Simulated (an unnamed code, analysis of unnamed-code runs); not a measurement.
**The self-interstitial N_i (6-fold void) in AlN (F-43m) at charge −3**

Aim: the structure, spin and electronic states of N_i (6-fold void) in AlN (F-43m) with charge −3. The model is a cell of 54 host atoms with 1 N put in.

Program: the unnamed code. Level of theory: plane-wave PAW DFT, PBE; relaxation and single points of a defect supercell at fixed charge in a uniform background. Results are calculated unless marked as measured.

## 1. Set-up

The cell holds 55 atoms: 27 Al and 28 N. Its edges and angles: a = 9.339 Å, b = 9.339 Å, c = 9.339 Å, α = 60.0°, β = 60.0°, γ = 60.0°. It derives from AlN (space group F-43m). Nearest the centre at fractional (0.875, 0.208, 0.208): N55 at 0.00 Å, N2 at 1.83 Å, Al3 at 1.83 Å, Al7 at 1.83 Å, N40 at 1.83 Å, N44 at 1.83 Å, Al45 at 1.83 Å, Al1 at 2.86 Å. The cell carries charge −3.

Structure file:

```xyz
55
Lattice="0.0000 6.6037 6.6037 6.6037 0.0000 6.6037 6.6037 6.6037 0.0000" Properties=species:S:1:pos:R:3 pbc="T T T"
Al    0.0000    0.0000    0.0000
N     1.1006    1.1006    1.1006
Al    2.2012    2.2012    0.0000
N     3.3019    3.3019    1.1006
Al    4.4025    4.4025    0.0000
N     5.5031    5.5031    1.1006
Al    2.2012    0.0000    2.2012
N     3.3019    1.1006    3.3019
Al    4.4025    2.2012    2.2012
N     5.5031    3.3019    3.3019
Al    6.6037    4.4025    2.2012
N     7.7044    5.5031    3.3019
Al    4.4025    0.0000    4.4025
N     5.5031    1.1006    5.5031
Al    6.6037    2.2012    4.4025
N     7.7044    3.3019    5.5031
Al    8.8050    4.4025    4.4025
N     9.9056    5.5031    5.5031
Al    0.0000    2.2012    2.2012
N     1.1006    3.3019    3.3019
Al    2.2012    4.4025    2.2012
N     3.3019    5.5031    3.3019
Al    4.4025    6.6037    2.2012
N     5.5031    7.7044    3.3019
Al    2.2012    2.2012    4.4025
N     3.3019    3.3019    5.5031
Al    4.4025    4.4025    4.4025
N     5.5031    5.5031    5.5031
Al    6.6037    6.6037    4.4025
N     7.7044    7.7044    5.5031
Al    4.4025    2.2012    6.6037
N     5.5031    3.3019    7.7044
Al    6.6037    4.4025    6.6037
N     7.7044    5.5031    7.7044
Al    8.8050    6.6037    6.6037
N     9.9056    7.7044    7.7044
Al    0.0000    4.4025    4.4025
N     1.1006    5.5031    5.5031
Al    2.2012    6.6037    4.4025
N     3.3019    7.7044    5.5031
Al    4.4025    8.8050    4.4025
N     5.5031    9.9056    5.5031
Al    2.2012    4.4025    6.6037
N     3.3019    5.5031    7.7044
Al    4.4025    6.6037    6.6037
N     5.5031    7.7044    7.7044
Al    6.6037    8.8050    6.6037
N     7.7044    9.9056    7.7044
Al    4.4025    4.4025    8.8050
N     5.5031    5.5031    9.9056
Al    6.6037    6.6037    8.8050
N     7.7044    7.7044    9.9056
Al    8.8050    8.8050    8.8050
N     9.9056    9.9056    9.9056
N     2.7516    7.1541    7.1541
```

Known beforehand: the electronic dielectric constant, 4.64, and the static one, 8.51, computed on the host (DFPT, PBEsol, on the r2SCAN cell), and a cell off the functional's own equilibrium shifts the ionic part.

The cell's shortest repeat is 9.3 Å.

The total moment is held at 2 μB.

## 2. Geometry, PBE

Each atom starts 0.05 Å or so off its site in a random direction: a symmetric start keeps its symmetry, and would miss off-centre moves and Jahn–Teller distortions. Forces are taken at the zone centre alone. The cell holds 3 electrons more than the neutral one, with a uniform background that keeps it neutral on the whole. The moment is locked at 2 μB to get this spin state; other moments, where tried, are runs of their own.

qm3_M2.relax_smeared/input.yaml

```yaml
crystal:
  lattice:
    - [0.0, 6.60374937, 6.60374937]
    - [6.60374937, 0.0, 6.60374937]
    - [6.60374937, 6.60374937, 0.0]
  atoms:
    - { symbol: Al, position: [0.0, 0.0, 0.0] }
    - { symbol: "N", position: [0.08333333, 0.08333333, 0.08333333] }
    - { symbol: Al, position: [0.0, 0.0, 0.33333333] }
    - { symbol: "N", position: [0.08333333, 0.08333333, 0.41666667] }
    - { symbol: Al, position: [0.0, 0.0, 0.66666667] }
    - { symbol: "N", position: [0.08333333, 0.08333333, 0.75] }
    - { symbol: Al, position: [0.0, 0.33333333, 0.0] }
    - { symbol: "N", position: [0.08333333, 0.41666667, 0.08333333] }
    - { symbol: Al, position: [0.0, 0.33333333, 0.33333333] }
    - { symbol: "N", position: [0.08333333, 0.41666667, 0.41666667] }
    - { symbol: Al, position: [0.0, 0.33333333, 0.66666667] }
    - { symbol: "N", position: [0.08333333, 0.41666667, 0.75] }
    - { symbol: Al, position: [0.0, 0.66666667, 0.0] }
    - { symbol: "N", position: [0.08333333, 0.75, 0.08333333] }
    - { symbol: Al, position: [0.0, 0.66666667, 0.33333333] }
    - { symbol: "N", position: [0.08333333, 0.75, 0.41666667] }
    - { symbol: Al, position: [0.0, 0.66666667, 0.66666667] }
    - { symbol: "N", position: [0.08333333, 0.75, 0.75] }
    - { symbol: Al, position: [0.33333333, 0.0, 0.0] }
    - { symbol: "N", position: [0.41666667, 0.08333333, 0.08333333] }
    - { symbol: Al, position: [0.33333333, 0.0, 0.33333333] }
    - { symbol: "N", position: [0.41666667, 0.08333333, 0.41666667] }
    - { symbol: Al, position: [0.33333333, 0.0, 0.66666667] }
    - { symbol: "N", position: [0.41666667, 0.08333333, 0.75] }
    - { symbol: Al, position: [0.33333333, 0.33333333, 0.0] }
    - { symbol: "N", position: [0.41666667, 0.41666667, 0.08333333] }
    - { symbol: Al, position: [0.33333333, 0.33333333, 0.33333333] }
    - { symbol: "N", position: [0.41666667, 0.41666667, 0.41666667] }
    - { symbol: Al, position: [0.33333333, 0.33333333, 0.66666667] }
    - { symbol: "N", position: [0.41666667, 0.41666667, 0.75] }
    - { symbol: Al, position: [0.33333333, 0.66666667, 0.0] }
    - { symbol: "N", position: [0.41666667, 0.75, 0.08333333] }
    - { symbol: Al, position: [0.33333333, 0.66666667, 0.33333333] }
    - { symbol: "N", position: [0.41666667, 0.75, 0.41666667] }
    - { symbol: Al, position: [0.33333333, 0.66666667, 0.66666667] }
    - { symbol: "N", position: [0.41666667, 0.75, 0.75] }
    - { symbol: Al, position: [0.66666667, 0.0, 0.0] }
    - { symbol: "N", position: [0.75, 0.08333333, 0.08333333] }
    - { symbol: Al, position: [0.66666667, 0.0, 0.33333333] }
    - { symbol: "N", position: [0.75, 0.08333333, 0.41666667] }
    - { symbol: Al, position: [0.66666667, 0.0, 0.66666667] }
    - { symbol: "N", position: [0.75, 0.08333333, 0.75] }
    - { symbol: Al, position: [0.66666667, 0.33333333, 0.0] }
    - { symbol: "N", position: [0.75, 0.41666667, 0.08333333] }
    - { symbol: Al, position: [0.66666667, 0.33333333, 0.33333333] }
    - { symbol: "N", position: [0.75, 0.41666667, 0.41666667] }
    - { symbol: Al, position: [0.66666667, 0.33333333, 0.66666667] }
    - { symbol: "N", position: [0.75, 0.41666667, 0.75] }
    - { symbol: Al, position: [0.66666667, 0.66666667, 0.0] }
    - { symbol: "N", position: [0.75, 0.75, 0.08333333] }
    - { symbol: Al, position: [0.66666667, 0.66666667, 0.33333333] }
    - { symbol: "N", position: [0.75, 0.75, 0.41666667] }
    - { symbol: Al, position: [0.66666667, 0.66666667, 0.66666667] }
    - { symbol: "N", position: [0.75, 0.75, 0.75] }
    - { symbol: "N", position: [0.875, 0.208333, 0.208333] }
  host:
    repeats: [3, 3, 3]
    atoms:
      - { symbol: Al, position: [0.0, 0.0, 0.0] }
      - { symbol: "N", position: [0.25, 0.25, 0.25] }
total_charge: -3
basis:
  ecutwfc: 420
  xc_grid: 2
hamiltonian:
  xc: pbe
  pseudopotentials: { kind: paw, paw: { folder: soft_1 } }
kpoints:
  mp_grid: { grid: [1, 1, 1] }
magnetization:
  spin_polarized: true
  initial_magnetization: 2
  spin_locking: { lock_magnetization: hard }
scf:
  occupations: { method: fermi_dirac, width: 0.01 }
  max_iter: 60
output:
  forces: true
  charged_corrections:
    epsilon: 4.64
    static_epsilon: 8.51
    defect_position: [0.875, 0.208333, 0.208333]
relax:
  f_tol: 0.01
  max_steps: 80
  random_displacement: { amplitude: 0.05, seed: 8676 }
checkpoint:
  write: "../qm3_M2.relax_smeared.run"
  compress: false
  write_wavefunctions: true
  write_every: 100000
```

Run with:

```console
dft run input.yaml --threads 4 --pin off --max-ram 7536MiB --backend cpu --events-out ev --progress --plain --runs-dir out
```

Numbers of over 12 decimals in the logs are rounded to 6 here.

The program printed:

```text
[... repeated set-up lines and file paths are left out, and long positions are rounded to six places ...]
Engine: dft, aarch64-unknown-linux-gnu
Pseudopotentials: kind: paw
Pseudopotential: Al, paw, valence charge 3, recommended cutoff 420 eV (normal), soft_1/Al.paw
Pseudopotential: N, paw, valence charge 5, recommended cutoff 420 eV (normal), soft_1/N.paw
Functional definition: PBE
  parameter kappa = 0.804
  parameter beta = 0.066725
  exchange = pbe_x(kappa = kappa, mu = beta*pi^2/3)
  correlation = pbe_c(beta = beta)
Crystal: 55 atoms, lattice volume = 575.972 Å³
Basis set: ecut = 420 eV, 11191 PW (Γ), exchange–correlation on 128×128×128 points (8 copies of the dense FFT grid, shifted against one another)
Bands: 168, of which v1, the nominal top of the filled ones, is band 112 counted from 1 (111 counted from 0)
Symmetry: 1 space group operations
k-points: 1
Non-local potential: Al, projectors of the file, l = 0: 2, l = 1: 2, l = 2: 1
Non-local potential: N, projectors of the file, l = 0: 2, l = 1: 2, l = 2: 1
PAW form: soft (Blöchl's): semilocal exchange-correlation on the pseudo side does not see the compensation charge
PAW one-centre angular grid: Al, 110 points (default); XC on 64 Gauss nodes
PAW one-centre angular grid: N, 110 points (default); XC on 64 Gauss nodes
Initial density: superposition of atomic densities (chi_scale 0.1, normalization cell, long waves kept (reshape's long-wave potential 0.15 eV rms))
Starting moments: Σ|m| = 2 μB on 55 of 55 sites
Initial wavefunctions: pseudopotential atomic-orbital guess
Functional: x = pbe(κ = 0.804, μ = 0.219515), c = pbe(β = 0.066725)
SCF iter   1: F=—  HF=-25322.801889 eV  |F-HF|=—  |Δ(HF+E_count)|=         —  Δρ=6.31e-2 (↑6.31e-2 ↓6.29e-2)  dr2=1.13e2  dr2_m=2.86e-1  M=2.000 μB ∫|m|=2.001 μB  β_m=0.30  ethr=3.10e-3  ⟨swp⟩=6.0  Hψ=1448  notcnv=0  defer=58
preconditioner: auto → Resta (q_TF=auto, 2.331 Å⁻¹)  ε∞=3.8  [insulator: Δε(μ)=0.343 eV  Ē_g=13.934 eV  σ=0.010 eV  W_gap=1.00  n_scr=136 (ndim 8)  ℏωp=23.2 eV  f_vac=0.000  D(μ)=0.00/eV (n_scr^D=0)  ε∞_Penn≈3.8]
spin=Collinear: Resta preconditioning applied to the charge; magnetization (m = ρ↑ − ρ↓) channel mixes plain (no charge-response kernel on spin).
SCF iter   2: F=—  HF=-25298.122802 eV  |F-HF|=—  |Δ(HF+E_count)|=    2.47e1  Δρ=3.32e-2 (↑3.00e-2 ↓3.32e-2)  dr2=2.76e1  dr2_m=2.65e-1  M=2.000 μB ∫|m|=2.007 μB  β_m=0.42  ethr=3.10e-3  ⟨swp⟩=3.0  Hψ=640  notcnv=0  defer=98
SCF iter   3: F=—  HF=-25292.317551 eV  |F-HF|=—  |Δ(HF+E_count)|=    5.81e0  Δρ=2.12e-2 (↑1.96e-2 ↓2.12e-2)  dr2=1.07e1  dr2_m=9.09e-2  M=2.000 μB ∫|m|=2.023 μB  β_m=0.40  ethr=3.10e-3  ⟨swp⟩=3.0  Hψ=489  notcnv=0  defer=98
SCF iter   4: F=—  HF=-25290.872704 eV  |F-HF|=—  |Δ(HF+E_count)|=    1.44e0  Δρ=1.14e-2 (↑1.02e-2 ↓1.14e-2)  dr2=1.52e0  dr2_m=1.69e-2  M=2.000 μB ∫|m|=2.035 μB  β_m=0.64  ethr=3.10e-3  ⟨swp⟩=2.0  Hψ=572  notcnv=0  defer=98
SCF iter   5: F=—  HF=-25290.977249 eV  |F-HF|=—  |Δ(HF+E_count)|=   1.05e-1  Δρ=1.11e-2 (↑4.18e-3 ↓1.11e-2)  dr2=2.57e0  dr2_m=8.04e-2  M=2.000 μB ∫|m|=2.083 μB  β_m=0.54  ethr=6.80e-4  ⟨swp⟩=2.0  Hψ=491  notcnv=0  defer=98
SCF iter   6: F=—  HF=-25290.776824 eV  |F-HF|=—  |Δ(HF+E_count)|=   2.00e-1  Δρ=4.12e-3 (↑8.58e-4 ↓4.12e-3)  dr2=2.05e-1  dr2_m=1.87e-2  M=2.000 μB ∫|m|=2.084 μB  β_m=0.52  ethr=6.80e-4  ⟨swp⟩=2.0  Hψ=381  notcnv=0  defer=98
SCF iter   7: F=—  HF=-25290.773323 eV  |F-HF|=—  |Δ(HF+E_count)|=   3.50e-3  Δρ=7.31e-4 (↑5.38e-4 ↓7.31e-4)  dr2=5.34e-3  dr2_m=6.24e-4  M=2.000 μB ∫|m|=2.078 μB  β_m=0.73  ethr=9.13e-5  ⟨swp⟩=1.5  Hψ=390  notcnv=0  defer=98
SCF iter   8: F=—  HF=-25290.777721 eV  |F-HF|=—  |Δ(HF+E_count)|=   4.40e-3  Δρ=6.06e-4 (↑3.02e-4 ↓6.06e-4)  dr2=3.10e-3  dr2_m=5.83e-4  M=2.000 μB ∫|m|=2.095 μB  β_m=0.75  ethr=2.38e-6  ⟨swp⟩=2.5  Hψ=477  notcnv=0  defer=98
SCF iter   9: F=—  HF=-25290.778239 eV  |F-HF|=—  |Δ(HF+E_count)|=   5.18e-4  Δρ=7.30e-4 (↑1.39e-4 ↓7.30e-4)  dr2=5.40e-3  dr2_m=7.67e-4  M=2.000 μB ∫|m|=2.105 μB  β_m=0.73  ethr=1.39e-6  ⟨swp⟩=2.0  Hψ=476  notcnv=0  defer=98
SCF iter  10: F=—  HF=-25290.778439 eV  |F-HF|=—  |Δ(HF+E_count)|=   2.00e-4  Δρ=6.94e-4 (↑5.50e-5 ↓6.94e-4)  dr2=5.08e-3  dr2_m=6.55e-4  M=2.000 μB ∫|m|=2.112 μB  β_m=0.86  ethr=1.39e-6  ⟨swp⟩=2.0  Hψ=327  notcnv=0  defer=98
SCF iter  11: F=—  HF=-25290.778624 eV  |F-HF|=—  |Δ(HF+E_count)|=   1.86e-4  Δρ=3.11e-4 (↑1.10e-4 ↓3.11e-4)  dr2=1.38e-3  dr2_m=1.16e-4  M=2.000 μB ∫|m|=2.126 μB  β_m=0.79  ethr=1.39e-6  ⟨swp⟩=2.5  Hψ=477  notcnv=0  defer=98
SCF iter  12: F=—  HF=-25290.779116 eV  |F-HF|=—  |Δ(HF+E_count)|=   4.92e-4  Δρ=9.57e-5 (↑3.91e-5 ↓9.57e-5)  dr2=1.10e-4  dr2_m=1.12e-5  M=2.000 μB ∫|m|=2.128 μB  β_m=0.85  ethr=6.16e-7  ⟨swp⟩=2.0  Hψ=483  notcnv=0  defer=98
SCF iter  13: F=—  HF=-25290.779121 eV  |F-HF|=—  |Δ(HF+E_count)|=   5.62e-6  Δρ=6.37e-5 (↑2.28e-5 ↓6.37e-5)  dr2=3.94e-5  dr2_m=6.52e-6  M=2.000 μB ∫|m|=2.125 μB  β_m=0.80  ethr=4.89e-8  ⟨swp⟩=2.0  Hψ=408  notcnv=0  defer=98
SCF iter  14: F=—  HF=-25290.779124 eV  |F-HF|=—  |Δ(HF+E_count)|=   3.06e-6  Δρ=1.36e-5 (↑8.56e-6 ↓1.36e-5)  dr2=1.51e-6  dr2_m=4.36e-7  M=2.000 μB ∫|m|=2.127 μB  β_m=0.87  ethr=1.12e-9  ⟨swp⟩=3.0  Hψ=1035  notcnv=0
[...]
relax step   6: F+E_penalty+E_count = -25297.07346701 eV  Δ(F+E_penalty+E_count) = -3.780e-1 eV  max|allowed force component| = 8.468e-1 eV/Å  Δτ_max = 0.1951 Å  (6 SCF iters, dr2 threshold 1.00e-4 eV, accepted)
relax step   7: F+E_penalty+E_count = -25297.47625555 eV  Δ(F+E_penalty+E_count) = -4.028e-1 eV  max|allowed force component| = 7.929e-1 eV/Å  Δτ_max = 0.2000 Å  (6 SCF iters, dr2 threshold 1.00e-4 eV, accepted)
relax step   8: F+E_penalty+E_count = -25297.58719576 eV  Δ(F+E_penalty+E_count) = -1.109e-1 eV  max|allowed force component| = 5.023e-1 eV/Å  Δτ_max = 0.0765 Å  (6 SCF iters, dr2 threshold 1.00e-4 eV, accepted)
relax step   9: F+E_penalty+E_count = -25297.60494183 eV  Δ(F+E_penalty+E_count) = -1.775e-2 eV  max|allowed force component| = 4.703e-1 eV/Å  Δτ_max = 0.1338 Å  (7 SCF iters, dr2 threshold 1.00e-4 eV, accepted)
relax step  10: F+E_penalty+E_count = -25297.65830279 eV  Δ(F+E_penalty+E_count) = -5.336e-2 eV  max|allowed force component| = 2.447e-1 eV/Å  Δτ_max = 0.0506 Å  (5 SCF iters, dr2 threshold 8.88e-5 eV, accepted)
relax step  11: F+E_penalty+E_count = -25297.66599619 eV  Δ(F+E_penalty+E_count) = -7.693e-3 eV  max|allowed force component| = 1.244e-1 eV/Å  Δτ_max = 0.0248 Å  (6 SCF iters, dr2 threshold 1.62e-5 eV, accepted)
relax step  12: F+E_penalty+E_count = -25297.66924117 eV  Δ(F+E_penalty+E_count) = -3.245e-3 eV  max|allowed force component| = 5.710e-2 eV/Å  Δτ_max = 0.0333 Å  (7 SCF iters, dr2 threshold 4.00e-6 eV, accepted)
relax step  13: F+E_penalty+E_count = -25297.66881885 eV  Δ(F+E_penalty+E_count) = +4.223e-4 eV  max|allowed force component| = 5.984e-2 eV/Å  Δτ_max = 0.0101 Å  (6 SCF iters, dr2 threshold 6.87e-7 eV, rejected (line search))
relax step  14: F+E_penalty+E_count = -25297.67010294 eV  Δ(F+E_penalty+E_count) = -8.618e-4 eV  max|allowed force component| = 1.005e-2 eV/Å  Δτ_max = 0.0051 Å  (6 SCF iters, accepted)
[...]
relax step  15: F+E_penalty+E_count = -25297.67016112 eV  Δ(F+E_penalty+E_count) = -5.818e-5 eV  max|allowed force component| = 2.248e-3 eV/Å  Δτ_max = 0.0009 Å  (5 SCF iters, accepted)
NSCF: frozen V_eff on 1 k-points
the band table was solved once a step of the walk had ended and its energy, with any forces and stress, was formed, with the checks that follow a solve (1762 applications of the Hamiltonian). They found nothing against the state; [...]
SCF converged after 5 iterations
Magnetization: 2.0000 μB (113.0000 up, 111.0000 down)
Absolute magnetization: 2.1089 μB (∫|ρ↑−ρ↓|, with the PAW one-centre terms)
Spin contamination: 0.0036 ħ² per cell (⟨S²⟩ above its minimum at these occupations)
Per-site moments (μB) at R_I (Å): [(0.00240692, 0.747950), (0.0038182, 0.747918), (0.00493828, 0.752319), [... 52 left out ...]
Free energy (F): -25297.670161 eV
Harris-Foulkes:  -25297.670161 eV  (|F-HF|=1.54e-8)
Internal energy: -25297.670161 eV  (E = F + TS)
E sigma→0 (E₀):  -25297.670161 eV
Fermi energy:    10.142659 (↑ 11.054104, ↓ 9.010546) eV
--- Per-component energies (eV) ---
  E_band       = 453.683201
  E_kinetic    = 4422.677773
  E_local      = -5964.308174  (includes V_loc(G=0)·N_el)
  E_nonlocal   = 1245.020694
  E_hartree    = 2214.562609
  E_xc         = -2764.108248
  E_vxc        = -3003.376642  (∫ρ·V_xc dr)
  E_paw        = -16274.763227  (= ΣΔE_a)
  E_vpaw       = -675.480112  (= ΣTr[D̂ρ^β])
  E_aug_tail   = 0.024277  (compensation charges beyond the density's cutoff)
  E_ewald      = -8176.775866
  E_smearing   = -0.000000  (= −TS)
  E_closure    = 0.000000  (closes the sum)
  E_deformation_potential = -51.011756  (in the stress; not in F)
  Σ components = -25297.670161   (vs F -25297.670161, Δ=0.00e0)
--- Forces (eV/Å), atoms counted from 1 ---
  atom   1  Al     0.00084154     0.00028169     0.00002443
  atom   2  N     -0.00037860    -0.00112430    -0.00043412
  atom   3  Al    -0.00092242    -0.00085617    -0.00037194
  [... 3 atoms left out ...]
  atom   7  Al     0.00000495    -0.00025341    -0.00011311
  [... 30 atoms left out ...]
  atom  38  N     -0.00099996    -0.00034610    -0.00178331
  atom  39  Al     0.00149202     0.00224764    -0.00077983
  atom  40  N      0.00070488    -0.00022509    -0.00183717
  [... 3 atoms left out ...]
  atom  44  N     -0.00033731     0.00101111    -0.00042681
  atom  45  Al    -0.00044528    -0.00011482    -0.00032555
  [... 9 atoms left out ...]
  atom  55  N      0.00068071    -0.00088470    -0.00111536
  max |Σ_I F_I| component: 4.01e-5 eV/Å
--- Charged-cell corrections in eV (Makov–Payne, q = -3.000 e, ε = 8.510) ---
  F (periodic)     = -25297.670161  (uncorrected; the corrections below are reported, never added to it)
  E_corr1          = +2.643263  (monopole, q²α_M/2εL)
  F Makov-Payne    = -25295.026898  (F + E_corr1; no measured alignment; for a localised charge, not one spread in a band: unchecked)
  no potential alignment in this run, which stands beside a crystal: run the host's input off dft write-host-input, and read the two finished runs by dft place-levels (neither reads a slab, a wire or a sheet, whose cell leaves a vacuum)
--- Band table (eV) ---
  k-point 0 ↑: bands = ["-8.1381", "-7.1731", "-6.7213", "-6.7167", [... 160 left out ...] "18.0284", "18.0890", "18.0892", "18.2290"]
  k-point 0 ↓: bands = ["-8.0548", "-6.8962", "-6.6888", "-6.6887", [... 160 left out ...] "18.1143", "18.1765", "18.1767", "18.2711"]
--- Relaxed structure (15 steps of the walk, 14 accepted, 0 SCFs on fresh bases) ---
  F+E_penalty+E_count = -25297.67016112 eV   max|allowed force component| = 2.248e-3 eV/Å
  atoms:
    - { symbol: Al, position: [0.001830, -0.006117, -0.002795] }
    - { symbol: N, position: [0.100928, 0.064037, 0.064772] }
    - { symbol: Al, position: [0.007069, 0.010572, 0.323811] }
    [... 3 atoms left out ...]
    - { symbol: Al, position: [-0.010820, 0.323080, 0.011314] }
    [... 30 atoms left out ...]
    - { symbol: N, position: [0.749666, 0.083575, 0.081691] }
    - { symbol: Al, position: [0.667450, 0.001355, 0.331897] }
    - { symbol: N, position: [0.743081, 0.076965, 0.422602] }
    [... 3 atoms left out ...]
    - { symbol: N, position: [0.730135, 0.434833, 0.064760] }
    - { symbol: Al, position: [0.676678, 0.340970, 0.323801] }
    [... 9 atoms left out ...]
    - { symbol: N, position: [0.915519, 0.249413, 0.250155] }
```

It took 55 s on 4 threads of Arm Neoverse V2, shared host; peak memory 0.89 GiB; 3.6 min of CPU time.

The steps of the relaxation:

```csv
step,energy less that of the first step (eV),largest force component (eV/Å)
1,0.0000,6.3134
2,-2.8005,4.8160
3,-4.8903,1.1232
4,-5.4204,1.2229
5,-5.9163,1.3212
6,-6.2943,0.8468
7,-6.6971,0.7929
8,-6.8081,0.5023
9,-6.8258,0.4703
10,-6.8792,0.2447
11,-6.8869,0.1244
12,-6.8901,0.0571
13,-6.8897,0.0598
14,-6.8910,0.0101
15,-6.8910,0.0022
```

Relaxation step 13 was tried and not accepted.

The atoms that moved most (Å, from the sites as typed, ahead of the random displacement, the mean shift of all atoms taken out):

```csv
atom,dx,dy,dz,length
N55,0.540,0.540,0.540,0.936
N44,-0.010,-0.257,-0.010,0.258
N2,-0.257,-0.010,-0.010,0.258
N46,0.237,-0.010,-0.010,0.238
N4,-0.010,0.237,-0.010,0.238
Al9,-0.020,-0.020,-0.138,0.141
Al7,0.000,0.000,-0.138,0.138
Al45,-0.020,0.000,0.118,0.119
```

The largest force component ends at 0.0022 eV/Å, within the tolerance of 0.01 eV/Å. The energy fell by 6.89 eV, counted from the randomly displaced start.

Neighbours of N55 at the end:

```csv
atom,distance (Å)
Al7,1.824
Al9,1.824
Al45,1.824
Al3,1.824
N40,2.278
N8,2.278
N2,2.448
N4,2.448
N46,2.448
N44,2.449
```

(Continued in part 2 of 2.)

[Logs are printed without paths, hosts, clocks, repeated set-up lines and the standing remarks that a program may print on its own settings, such as how far it seeks lower states.]

[Hosts, paths, dates, database ids (printed as entryN), source tags and the programs' standing remarks are cut or masked in the printed files.]

[A defect's name tells the site on which it was built; relaxed atoms can leave that site.]

[For some hosts the program warned that the k-mesh of the response run may be too coarse for force constants and the static dielectric constant; such warnings are not shown here.]
